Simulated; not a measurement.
**Collinear magnetic orders of CrSBr**

Does CrSBr prefer parallel or opposed moments?

Method: PBEsol with U = 3.5 eV on Cr d; plane-wave spin-polarised DFT, collinear, default PAW files, self-consistent single point.

**Measured values to reproduce.**

For CrSBr, layered orthorhombic van der Waals (vapour-grown plate-shaped single crystal, 5 K), “Spin waves and magnetic exchange Hamiltonian in CrSBr” (2022, arxiv:2204.12461) gives, by single crystal neutron diffraction refinement: moment (static ordered moment per Cr) 3.56 ± 0.02 μB [refined moment exceeds the spin-only 3 muB; authors attribute the excess to a small …].

### 1. Set-up

The structure is orthorhombic, space group Pmmn (No. 59). Conventional cell: a = 3.540 Å, b = 4.755 Å, c = 8.394 Å, α = 90.00°, β = 90.00°, γ = 90.00°. Nearest to Cr lie 4 S at 2.39 to 2.42 Å and 2 Br at 2.51 Å. Nearest to S lie 4 Cr at 2.39 to 2.42 Å. Br has 2 Cr at 2.51 Å nearest. Farther neighbours and most contacts between anions are not listed.

### 2. Order 1, typed as ferro ++

The density is converged from the given moments; the state reached depends on that start.

All moments start parallel, the simplest order.

File input.yaml:

```yaml
crystal:
  lattice:
    - [3.54045614, 0.0, 0.0]
    - [0.0, 4.75547185, 0.0]
    - [0.0, 0.0, 8.39404235]
  atoms:
    - { symbol: Cr, position: [0.5, 0.0, 0.8787434], spin: 3.0 }
    - { symbol: Cr, position: [0.0, 0.5, 0.1212566], spin: 3.0 }
    - { symbol: S, position: [0.5, 0.5, 0.92950143] }
    - { symbol: S, position: [0.0, 0.0, 0.07049857] }
    - { symbol: Br, position: [0.0, 0.0, 0.66595786] }
    - { symbol: Br, position: [0.5, 0.5, 0.33404214] }
magnetization:
  spin_polarized: true
kpoints:
  mp_grid: { grid: [8, 6, 4] }
hamiltonian:
  xc: pbesol
  hubbard: { sites: [{ species: Cr, l: d, u_eff: 3.5 }] }
scf:
  occupations: { method: fermi_dirac, width: 0.1 }
checkpoint:
  write: ground.run
  compress: false
  write_wavefunctions: false
  write_every: 100000
```

Run with:

```bash
> dft run input.yaml --threads 4 --pin off --max-ram 15360MiB --backend cpu --events-out ev --progress --plain --runs-dir out
```

Numbers of over 12 decimals in the logs are rounded to 6 here.

What it wrote:

```text
Cr: projections on atomic orbitals take those of the free atom [Ne] 3s2 3p6 3d5 4s1, of charge +0.00 (hamiltonian.pseudopotentials.projection_atoms); the dataset's partial waves leave at most 7.0e-7 of an orbital's norm unspanned inside its sphere
S: projections on atomic orbitals take those of the free atom [Ne] 3s2 3p4, of charge +0.00 (hamiltonian.pseudopotentials.projection_atoms); the dataset's partial waves leave at most 1.6e-7 of an orbital's norm unspanned inside its sphere
Br: projections on atomic orbitals take those of the free atom [Ar 3d10] 4s2 4p5, of charge +0.00 (hamiltonian.pseudopotentials.projection_atoms); the dataset's partial waves leave at most 2.8e-6 of an orbital's norm unspanned inside its sphere
Engine: dft, aarch64-unknown-linux-gnu
Pseudopotentials: kind: paw
Pseudopotential: Cr, paw, valence charge 14, recommended cutoff 420 eV (normal), Cr.paw
Pseudopotential: S, paw, valence charge 6, recommended cutoff 420 eV (normal), S.paw
Pseudopotential: Br, paw, valence charge 7, recommended cutoff 420 eV (normal), Br.paw
Functional definition: PBEsol
  exchange = pbesol_x
  correlation = pbesol_c
Crystal: 6 atoms, lattice volume = 141.327 Å³
Basis set: ecut = 420 eV, 2721 PW (Γ)
Bands: 36, of which v1, the nominal top of the filled ones, is band 27 counted from 1 (26 counted from 0)
Symmetry: 8 space group operations
Space group: Pmmn (ITA 59), of the structure as read, at distance tolerance 5.2e-5 Å
Magnetic group: BNS 59.405 (UNI 503), of the structure as read, at distance tolerance 5.2e-5 Å
k-points: 60 of 192
Non-local potential: Cr, projectors of the file, l = 0: 3, l = 1: 2, l = 2: 3, l = 3: 1
Non-local potential: S, projectors of the file, l = 0: 2, l = 1: 2, l = 2: 2
Non-local potential: Br, projectors of the file, l = 0: 2, l = 1: 2, l = 2: 2
PAW form: soft (Blöchl's): semilocal exchange-correlation on the pseudo side does not see the compensation charge
PAW frozen core: Cr, regenerated for the run's functional, and the local potential with it (the file was generated under x = pbe(κ = 0.804, μ = 0.219515), c = pbe(β = 0.066725))
PAW frozen core: S, regenerated for the run's functional, and the local potential with it (the file was generated under x = pbe(κ = 0.804, μ = 0.219515), c = pbe(β = 0.066725))
PAW frozen core: Br, regenerated for the run's functional, and the local potential with it (the file was generated under x = pbe(κ = 0.804, μ = 0.219515), c = pbe(β = 0.066725))
PAW one-centre angular grid: Cr, 590 points (default); XC on 64 Gauss nodes
PAW one-centre angular grid: S, 110 points (default); XC on 64 Gauss nodes
PAW one-centre angular grid: Br, 110 points (default); XC on 64 Gauss nodes
Initial density: superposition of atomic densities (chi_scale 0.1, normalization cell, long waves kept (reshape's long-wave potential 0.92 eV rms))
Starting moments: Σ|m| = 6 μB on 2 of 6 sites
Initial wavefunctions: pseudopotential atomic-orbital guess
Functional: x = pbesol(κ = 0.804, μ = 0.123457), c = pbesol(β = 0.046)
SCF iter   1: F=—  HF=-13947.191641 eV  |F-HF|=—  |Δ(HF+E_count)|=         —  Δρ=6.92e-2 (↑6.92e-2 ↓3.69e-2)  dr2=7.78e1  dr2_m=7.55e-1  M=6.074 μB ∫|m|=8.593 μB  β_m=1.00  ethr=3.10e-3  ⟨swp⟩=9.2  Hψ=21671  notcnv=0
preconditioner: auto → Kerker (q_TF=auto, 2.324 Å⁻¹)  [metal: Δε(μ)=0.053 eV  Ē_g=8.179 eV  σ=0.100 eV  W_gap=0.13  n_scr=30 (ndim 8)  ℏωp=19.3 eV  f_vac=0.092  D(μ)=2.73/eV (n_scr^D=12)]
spin=Collinear: Kerker preconditioning applied to the charge; magnetization (m = ρ↑ − ρ↓) channel mixes plain (no charge-response kernel on spin).
SCF iter   2: F=—  HF=-13943.494884 eV  |F-HF|=—  |Δ(HF+E_count)|=    3.70e0  Δρ=3.08e-2 (↑3.08e-2 ↓2.29e-2)  dr2=1.86e1  dr2_m=1.50e-1  M=6.000 μB ∫|m|=8.255 μB  β_m=0.30  ethr=3.10e-3  ⟨swp⟩=3.2  Hψ=9814  notcnv=0  defer=60
SCF iter   3: F=—  HF=-13942.218519 eV  |F-HF|=—  |Δ(HF+E_count)|=    1.28e0  Δρ=1.53e-2 (↑1.50e-2 ↓1.53e-2)  dr2=9.33e0  dr2_m=7.09e-2  M=6.000 μB ∫|m|=8.286 μB  β_m=1.00  ethr=3.10e-3  ⟨swp⟩=3.3  Hψ=8940  notcnv=0  defer=120
SCF iter   4: F=—  HF=-13941.419491 eV  |F-HF|=—  |Δ(HF+E_count)|=   7.99e-1  Δρ=1.32e-2 (↑1.32e-2 ↓8.14e-3)  dr2=1.99e0  dr2_m=3.66e-2  M=6.004 μB ∫|m|=8.227 μB  β_m=1.00  ethr=3.10e-3  ⟨swp⟩=3.0  Hψ=7648  notcnv=0  defer=120
SCF iter   5: F=—  HF=-13941.287450 eV  |F-HF|=—  |Δ(HF+E_count)|=   1.32e-1  Δρ=2.25e-2 (↑2.25e-2 ↓7.31e-3)  dr2=1.23e0  dr2_m=1.00e-1  M=6.000 μB ∫|m|=7.780 μB  β_m=0.30  ethr=3.10e-3  ⟨swp⟩=3.8  Hψ=9043  notcnv=0  defer=120
SCF iter   6: F=—  HF=-13941.198216 eV  |F-HF|=—  |Δ(HF+E_count)|=   8.92e-2  Δρ=6.88e-3 (↑6.88e-3 ↓4.82e-3)  dr2=2.14e-1  dr2_m=1.04e-2  M=6.002 μB ∫|m|=7.910 μB  β_m=1.00  ethr=2.27e-3  ⟨swp⟩=2.6  Hψ=7057  notcnv=0  defer=120
SCF iter   7: F=—  HF=-13941.293828 eV  |F-HF|=—  |Δ(HF+E_count)|=   9.56e-2  Δρ=6.40e-3 (↑6.40e-3 ↓2.74e-3)  dr2=2.14e-1  dr2_m=6.03e-3  M=6.003 μB ∫|m|=7.977 μB  β_m=1.00  ethr=3.96e-4  ⟨swp⟩=2.9  Hψ=7978  notcnv=0  defer=120
SCF iter   8: F=—  HF=-13941.301240 eV  |F-HF|=—  |Δ(HF+E_count)|=   7.41e-3  Δρ=2.08e-3 (↑2.04e-3 ↓2.08e-3)  dr2=3.47e-2  dr2_m=2.22e-3  M=6.002 μB ∫|m|=7.867 μB  β_m=0.30  ethr=3.96e-4  ⟨swp⟩=2.0  Hψ=5631  notcnv=0  defer=120
SCF iter   9: F=—  HF=-13941.329904 eV  |F-HF|=—  |Δ(HF+E_count)|=   2.87e-2  Δρ=1.78e-3 (↑1.78e-3 ↓1.43e-3)  dr2=6.97e-3  dr2_m=2.63e-3  M=6.002 μB ∫|m|=7.823 μB  β_m=0.30  ethr=6.43e-5  ⟨swp⟩=2.0  Hψ=6710  notcnv=0  defer=120
SCF iter  10: F=—  HF=-13941.344500 eV  |F-HF|=—  |Δ(HF+E_count)|=   1.46e-2  Δρ=2.82e-3 (↑2.82e-3 ↓8.53e-4)  dr2=1.00e-2  dr2_m=3.96e-3  M=6.001 μB ∫|m|=7.772 μB  β_m=0.30  ethr=1.29e-5  ⟨swp⟩=2.1  Hψ=5930  notcnv=0  defer=120
[...]
SCF iter  14: F=—  HF=-13941.364322 eV  |F-HF|=—  |Δ(HF+E_count)|=   2.25e-3  Δρ=9.39e-4 (↑9.39e-4 ↓8.82e-4)  dr2=1.79e-5  dr2_m=1.07e-3  M=6.001 μB ∫|m|=7.689 μB  β_m=0.30  ethr=5.10e-7  ⟨swp⟩=2.0  Hψ=6512  notcnv=0  defer=120
SCF iter  15: F=—  HF=-13941.365850 eV  |F-HF|=—  |Δ(HF+E_count)|=   1.53e-3  Δρ=8.68e-4 (↑6.37e-4 ↓8.68e-4)  dr2=1.06e-4  dr2_m=7.31e-4  M=6.001 μB ∫|m|=7.675 μB  β_m=0.30  ethr=3.32e-8  ⟨swp⟩=3.2  Hψ=8845  notcnv=0  defer=120
Mixer restart at iter 15: flushing history
spin-set hold released at iteration 15 (site moments' squared step at or under half its running peak, from the soft ceiling on): the magnetisation degrees of freedom join the quasi-Newton model from the next iteration; the mixer history was flushed
SCF iter  16: F=—  HF=-13941.366868 eV  |F-HF|=—  |Δ(HF+E_count)|=   1.02e-3  Δρ=8.71e-4 (↑8.71e-4 ↓6.61e-4)  dr2=7.40e-5  dr2_m=7.59e-4  M=6.001 μB ∫|m|=7.657 μB  β_m=0.65  ethr=3.32e-8  ⟨swp⟩=2.1  Hψ=7440  notcnv=0  defer=120
SCF iter  17: F=—  HF=-13941.368367 eV  |F-HF|=—  |Δ(HF+E_count)|=   1.50e-3  Δρ=7.37e-4 (↑7.37e-4 ↓4.53e-4)  dr2=1.55e-4  dr2_m=4.56e-4  M=6.001 μB ∫|m|=7.629 μB  β_m=0.61  ethr=3.32e-8  ⟨swp⟩=2.7  Hψ=7984  notcnv=0  defer=120
SCF iter  18: F=—  HF=-13941.369442 eV  |F-HF|=—  |Δ(HF+E_count)|=   1.07e-3  Δρ=2.31e-4 (↑2.31e-4 ↓1.83e-4)  dr2=1.12e-5  dr2_m=5.39e-5  M=6.001 μB ∫|m|=7.588 μB  β_m=0.83  ethr=3.32e-8  ⟨swp⟩=3.1  Hψ=9091  notcnv=0  defer=120
SCF iter  19: F=—  HF=-13941.369550 eV  |F-HF|=—  |Δ(HF+E_count)|=   1.08e-4  Δρ=6.17e-5 (↑6.17e-5 ↓4.41e-5)  dr2=1.64e-5  dr2_m=2.92e-7  M=6.001 μB ∫|m|=7.570 μB  β_m=0.91  ethr=2.07e-8  ⟨swp⟩=2.7  Hψ=8123  notcnv=0  defer=120
SCF iter  20: F=—  HF=-13941.369549 eV  |F-HF|=—  |Δ(HF+E_count)|=   1.39e-6  Δρ=6.95e-6 (↑6.95e-6 ↓3.65e-6)  dr2=1.57e-7  dr2_m=1.69e-8  M=6.001 μB ∫|m|=7.568 μB  β_m=0.96  ethr=2.07e-8  ⟨swp⟩=2.0  Hψ=6386  notcnv=0  defer=120
SCF iter  21: F=—  HF=-13941.369549 eV  |F-HF|=—  |Δ(HF+E_count)|=   9.93e-8  Δρ=4.55e-6 (↑4.55e-6 ↓1.95e-6)  dr2=1.01e-7  dr2_m=4.03e-9  M=6.001 μB ∫|m|=7.568 μB  β_m=0.98  ethr=1.85e-10  ⟨swp⟩=2.8  Hψ=8935  notcnv=0
SCF iter  22: F=-13941.369549 eV  HF=-13941.369549 eV  |F-HF|=5.38e-9  |Δ(HF+E_count)|=   3.85e-8  Δρ=9.24e-7 (↑8.95e-7 ↓9.24e-7)  dr2=1.24e-8  dr2_m=3.40e-11  M=6.001 μB ∫|m|=7.568 μB  ethr=1.85e-10  ⟨swp⟩=2.0  Hψ=8040  notcnv=0
SCF 1 converged in 22 iterations: F = -13941.369549 eV  dr2 = 1.24e-8
  greatest PAW one-centre occupation: 1.000 electrons in one spin orbital (limit 2), on the Cr atom at site 1 (counted from 0), in its partial waves of l = 0
SCF converged after 22 iterations
Magnetization: 6.0010 μB (30.0005 up, 23.9995 down)
Absolute magnetization: 7.5645 μB (∫|ρ↑−ρ↓|, with the PAW one-centre terms)
Spin contamination: 0.3467 ħ² per cell (⟨S²⟩ above its minimum at these occupations)
Per-site moments (μB) at R_I (Å): [(2.949874, 0.986946), (2.949874, 0.986946), (-0.229622, 0.986946), (-0.229622, 0.986946), (-0.071403, 1.037335), (-0.071403, 1.037335)]
Free energy (F): -13941.369549 eV
Harris-Foulkes:  -13941.369549 eV  (|F-HF|=5.38e-9)
Internal energy: -13941.362242 eV  (E = F + TS)
E sigma→0 (E₀):  -13941.365895 eV
Entropy (-TS):   -0.007306 eV (-1.218 meV/atom)
Fermi energy:    5.269964 eV
--- Per-component energies (eV) ---
  E_band       = -702.001655
  E_kinetic    = 1161.482320
  E_local      = -6826.681648  (includes V_loc(G=0)·N_el)
  E_nonlocal   = 365.015298
  E_hartree    = 2927.698069
  E_xc         = -989.473807
  E_vxc        = -733.413715  (∫ρ·V_xc dr)
  E_hubbard    = 3.805636  (on-site DFT+U / exact-exchange correction)
  E_vhub       = -8.760604  (the Hubbard potential's part of the band-sum identity)
  E_paw        = -7912.586732  (= ΣΔE_a)
  E_vpaw       = -515.043832  (= ΣTr[D̂ρ^β])
  E_aug_tail   = 0.000734  (compensation charges beyond the density's cutoff)
  E_ewald      = -2671.250551
  E_core_change = 0.628438  (= ΣΔE_core)
  E_smearing   = -0.007306  (= −TS)
  E_closure    = -0.000000  (closes the sum)
  Σ components = -13941.369549   (vs F -13941.369549, Δ=0.00e0)
Occupation matrices written to <dir>
```

It took 15 s on 4 threads of Arm Neoverse V2, shared host; peak memory 0.84 GiB; 57 s of CPU time.

In the SCF lines HF is the Harris–Foulkes energy and dr2 the Hartree energy of the density residual, in eV; the loop may stop once dr2 is under the threshold and the program's other checks hold. Hψ counts applications of the Hamiltonian.

Site moment by atom:

| atom | site moment (μB) |
| --- | --- |
| Cr1 | 2.95 |
| Cr2 | 2.95 |
| S3 | -0.23 |
| S4 | -0.23 |
| Br5 | -0.07 |
| Br6 | -0.07 |

The run ends ferromagnetic, with moments up to 2.95 μB.

### 3. Start 2: antiferro +−

Opposed moments come next; the k mesh has the same density, so that energies compare.

The shells start from the occupation matrices of the lowest run so far, in the hope that the orders share one orbital state.

File input.yaml:

```yaml
crystal:
  lattice:
    - [3.54045614, 0.0, 0.0]
    - [0.0, 4.75547185, 0.0]
    - [0.0, 0.0, 8.39404235]
  atoms:
    - { symbol: Cr, position: [0.5, 0.0, 0.8787434], spin: 3.0 }
    - { symbol: Cr, position: [0.0, 0.5, 0.1212566], spin: -3.0 }
    - { symbol: S, position: [0.5, 0.5, 0.92950143] }
    - { symbol: S, position: [0.0, 0.0, 0.07049857] }
    - { symbol: Br, position: [0.0, 0.0, 0.66595786] }
    - { symbol: Br, position: [0.5, 0.5, 0.33404214] }
magnetization:
  spin_polarized: true
kpoints:
  mp_grid: { grid: [8, 6, 4] }
hamiltonian:
  xc: pbesol
  hubbard:
    occupation_matrices:
      a0_more:
        matrix:
          - [0.8643, 0.0, 0.0, -0.2078, 0.0]
          - [0.0, 0.5404, 0.0, 0.0, 0.0]
          - [0.0, 0.0, 0.98, 0.0, 0.0]
          - [-0.2078, 0.0, 0.0, 0.6327, 0.0]
          - [0.0, 0.0, 0.0, 0.0, 0.987]
      a0_less:
        matrix:
          - [0.1028, 0.0, 0.0, 0.0747, 0.0]
          - [0.0, 0.2474, 0.0, 0.0, 0.0]
          - [0.0, 0.0, 0.062, 0.0, 0.0]
          - [0.0747, 0.0, 0.0, 0.1986, 0.0]
          - [0.0, 0.0, 0.0, 0.0, 0.0626]
      a1_more:
        matrix:
          - [0.8643, 0.0, 0.0, -0.2078, 0.0]
          - [0.0, 0.5404, 0.0, 0.0, 0.0]
          - [0.0, 0.0, 0.98, 0.0, 0.0]
          - [-0.2078, 0.0, 0.0, 0.6327, 0.0]
          - [0.0, 0.0, 0.0, 0.0, 0.987]
      a1_less:
        matrix:
          - [0.1028, 0.0, 0.0, 0.0747, 0.0]
          - [0.0, 0.2474, 0.0, 0.0, 0.0]
          - [0.0, 0.0, 0.062, 0.0, 0.0]
          - [0.0747, 0.0, 0.0, 0.1986, 0.0]
          - [0.0, 0.0, 0.0, 0.0, 0.0626]
    sites:
      - { site: 0, l: d, u_eff: 3.5, starting_ns: [{ spin: up, occupation_matrix: a0_more }, { spin: down, occupation_matrix: a0_less }] }
      - { site: 1, l: d, u_eff: 3.5, starting_ns: [{ spin: up, occupation_matrix: a1_less }, { spin: down, occupation_matrix: a1_more }] }
scf:
  occupations: { method: fermi_dirac, width: 0.1 }
  lower_state_search: "off"
checkpoint:
  write: ground.run
  compress: false
  write_wavefunctions: false
  write_every: 100000
```

What it wrote:

```text
[...]
Crystal: 6 atoms, lattice volume = 141.327 Å³
Basis set: ecut = 420 eV, 2721 PW (Γ)
Bands: 36, of which v1, the nominal top of the filled ones, is band 27 counted from 1 (26 counted from 0)
Symmetry: 4 space group operations
[...]
k-points: 60 of 192 (time reversal used)
[...]
Starting moments: Σ|m| = 6 μB on 2 of 6 sites
Starting magnetic order: antiferromagnet; an inversion exchanges its spin sublattices: spin-degenerate at every k-point
[...]
SCF iter   1: F=—  HF=-13946.899118 eV  |F-HF|=—  |Δ(HF+E_count)|=         —  Δρ=4.69e-2 (↑4.69e-2 ↓4.69e-2)  dr2=5.97e1  dr2_m=5.64e-1  M=0.000 μB ∫|m|=8.112 μB  β_m=1.00  ethr=3.10e-3  ⟨swp⟩=9.4  Hψ=22455  notcnv=0
[...]
SCF iter  12: F=—  HF=-13941.236367 eV  |F-HF|=—  |Δ(HF+E_count)|=   1.05e-3  Δρ=5.98e-4 (↑5.98e-4 ↓5.94e-4)  dr2=2.38e-4  dr2_m=4.19e-4  M=-0.000 μB ∫|m|=7.256 μB  β_m=0.30  ethr=3.51e-7  ⟨swp⟩=2.0  Hψ=7227  notcnv=0  defer=240
[...]
spin-set hold released at iteration 12 (site moments contracting): the magnetisation degrees of freedom join the quasi-Newton model from the next iteration; the mixer history was flushed
SCF iter  13: F=—  HF=-13941.236910 eV  |F-HF|=—  |Δ(HF+E_count)|=   5.43e-4  Δρ=4.65e-4 (↑4.65e-4 ↓4.64e-4)  dr2=5.93e-5  dr2_m=2.71e-4  M=-0.000 μB ∫|m|=7.250 μB  β_m=0.65  ethr=3.51e-7  ⟨swp⟩=2.2  Hψ=5880  notcnv=0  defer=240
[...]
SCF iter  21: F=-13941.237980 eV  HF=-13941.237980 eV  |F-HF|=2.15e-8  |Δ(HF+E_count)|=   1.83e-7  Δρ=1.56e-6 (↑8.48e-7 ↓1.56e-6)  dr2=2.29e-8  dr2_m=3.02e-10  M=0.000 μB ∫|m|=7.205 μB  ethr=9.79e-11  ⟨swp⟩=1.4  Hψ=12269  notcnv=0
SCF 1 converged in 21 iterations: F = -13941.237980 eV  dr2 = 2.29e-8
[...]
SCF converged after 21 iterations
an eigenvalue changed by more than its tolerance at an iteration that met the thresholds in force, so the SCF went on 2 times, its first undamped step at iteration 19: the last check found none over its tolerance
Magnetization: 0.0000 μB (27.0000 up, 27.0000 down)
Absolute magnetization: 7.2008 μB (∫|ρ↑−ρ↓|, with the PAW one-centre terms)
[...]
Per-site moments (μB) at R_I (Å): [(2.898181, 0.986946), (-2.898168, 0.986946), (0.036587, 0.986946), (-0.036592, 0.986946), (-0.057659, 1.037335), (0.057659, 1.037335)]
Free energy (F): -13941.237980 eV
[...]
Internal energy: -13941.231926 eV  (E = F + TS)
E sigma→0 (E₀):  -13941.234953 eV
Entropy (-TS):   -0.006054 eV (-1.009 meV/atom)
Fermi energy:    5.264447 eV
[...]
--- Specified on-site occupations, and those of the state reported ---
  electrons in the specified blocks: 9.3556 specified, 9.3408 found
  site 1 (l=d) ↓: largest change of an orbital's occupation 0.0360; electrons 4.0044 specified, 3.9757 found; spectral distance 0.0307
  site 0 (l=d) ↑: largest change of an orbital's occupation 0.0360; electrons 4.0044 specified, 3.9757 found; spectral distance 0.0307
[...]
Occupation matrices written to <dir>
```

The job ended after 25 s (4 threads; peak memory 0.81 GiB).

Site moment by atom:

| atom | site moment (μB) |
| --- | --- |
| Cr1 | 2.90 |
| Cr2 | -2.90 |
| S3 | 0.04 |
| S4 | -0.04 |
| Br5 | -0.06 |
| Br6 | 0.06 |

The run ends antiferromagnetic, with moments up to 2.90 μB, 21.9 meV an atom above the first run in free energy.

### 4. Run 3 (antiferro q=(1/2,1/2,0) +−+−)

Wavevectors q are in fractions of the reciprocal vectors of the first cell as typed.

The shells start from the occupation matrices of the lowest run so far, in the hope that the orders share one orbital state.

The cell is doubled to 12 atoms to hold this order.

input.yaml: that of step 3 with these lines changed.

```diff
@@ -2,11 +2,17 @@
   lattice:
-    - [3.54045614, 0.0, 0.0]
-    - [0.0, 4.75547185, 0.0]
+    - [7.08091228, 0.0, 0.0]
+    - [3.54045614, 4.75547185, 0.0]
     - [0.0, 0.0, 8.39404235]
   atoms:
-    - { symbol: Cr, position: [0.5, 0.0, 0.8787434], spin: 3.0 }
-    - { symbol: Cr, position: [0.0, 0.5, 0.1212566], spin: -3.0 }
+    - { symbol: Cr, position: [0.25, 0.0, 0.8787434], spin: 3.0 }
+    - { symbol: Cr, position: [0.75, 0.0, 0.8787434], spin: -3.0 }
+    - { symbol: Cr, position: [0.75, 0.5, 0.1212566], spin: 3.0 }
+    - { symbol: Cr, position: [0.25, 0.5, 0.1212566], spin: -3.0 }
+    - { symbol: S, position: [0.0, 0.5, 0.92950143] }
     - { symbol: S, position: [0.5, 0.5, 0.92950143] }
     - { symbol: S, position: [0.0, 0.0, 0.07049857] }
+    - { symbol: S, position: [0.5, 0.0, 0.07049857] }
     - { symbol: Br, position: [0.0, 0.0, 0.66595786] }
+    - { symbol: Br, position: [0.5, 0.0, 0.66595786] }
+    - { symbol: Br, position: [0.0, 0.5, 0.33404214] }
     - { symbol: Br, position: [0.5, 0.5, 0.33404214] }
@@ -15,3 +21,3 @@
 kpoints:
-  mp_grid: { grid: [8, 6, 4] }
+  mp_grid: { grid: [5, 6, 3] }
 hamiltonian:
@@ -50,3 +56,5 @@
       - { site: 0, l: d, u_eff: 3.5, starting_ns: [{ spin: up, occupation_matrix: a0_more }, { spin: down, occupation_matrix: a0_less }] }
-      - { site: 1, l: d, u_eff: 3.5, starting_ns: [{ spin: up, occupation_matrix: a1_less }, { spin: down, occupation_matrix: a1_more }] }
+      - { site: 1, l: d, u_eff: 3.5, starting_ns: [{ spin: up, occupation_matrix: a0_less }, { spin: down, occupation_matrix: a0_more }] }
+      - { site: 2, l: d, u_eff: 3.5, starting_ns: [{ spin: up, occupation_matrix: a1_more }, { spin: down, occupation_matrix: a1_less }] }
+      - { site: 3, l: d, u_eff: 3.5, starting_ns: [{ spin: up, occupation_matrix: a1_less }, { spin: down, occupation_matrix: a1_more }] }
 scf:
```

What it wrote:

```text
[...]
Crystal: 12 atoms, lattice volume = 282.653 Å³
Basis set: ecut = 420 eV, 5493 PW (Γ)
Bands: 72, of which v1, the nominal top of the filled ones, is band 54 counted from 1 (53 counted from 0)
Symmetry: 4 space group operations
[...]
k-points: 32 of 90
[...]
Starting moments: Σ|m| = 12 μB on 4 of 12 sites
[...]
Free energy (F): -27882.448445 eV
[...]
Internal energy: -27882.447359 eV  (E = F + TS)
E sigma→0 (E₀):  -27882.447902 eV
Entropy (-TS):   -0.001086 eV (-0.090 meV/atom)
Fermi energy:    5.497754 eV
[...]
--- Specified on-site occupations, and those of the state reported ---
  electrons in the specified blocks: 18.7112 specified, 18.6713 found
[...]
Occupation matrices written to <dir>
[key lines of the parts left out:]
SCF converged after 17 iterations
Magnetization: 0.0000 μB (54.0000 up, 54.0000 down)
```

Wall time 17 s (4 threads); peak memory 1.5 GiB.

Site moment by atom:

| atom | site moment (μB) |
| --- | --- |
| Cr1 | 2.90 |
| Cr2 | -2.90 |
| Cr3 | 2.90 |
| Cr4 | -2.90 |
| S5 | 0.00 |
| S6 | 0.00 |
| S7 | 0.00 |
| S8 | 0.00 |
| Br9 | 0.00 |
| Br10 | 0.00 |
| Br11 | 0.00 |
| Br12 | 0.00 |

The run ends antiferromagnetic, with moments up to 2.90 μB, 24.2 meV an atom above the first run in free energy.

(Continued in part 2 of 2.)

[Logs and program files are shortened in this print: banners, set-up blocks, solver, clock and traceback lines can be left out without a mark of their own.]

[Logs are printed without paths, hosts, clocks, repeated set-up lines and the standing remarks that a program may print on its own settings, such as how far it seeks lower states.]

[Hosts, paths, dates, database ids (printed as entryN), source tags and the programs' standing remarks are cut or masked in the printed files.]

[Where a cell is said to come from a database of computed structures, the database is the Materials Project.]
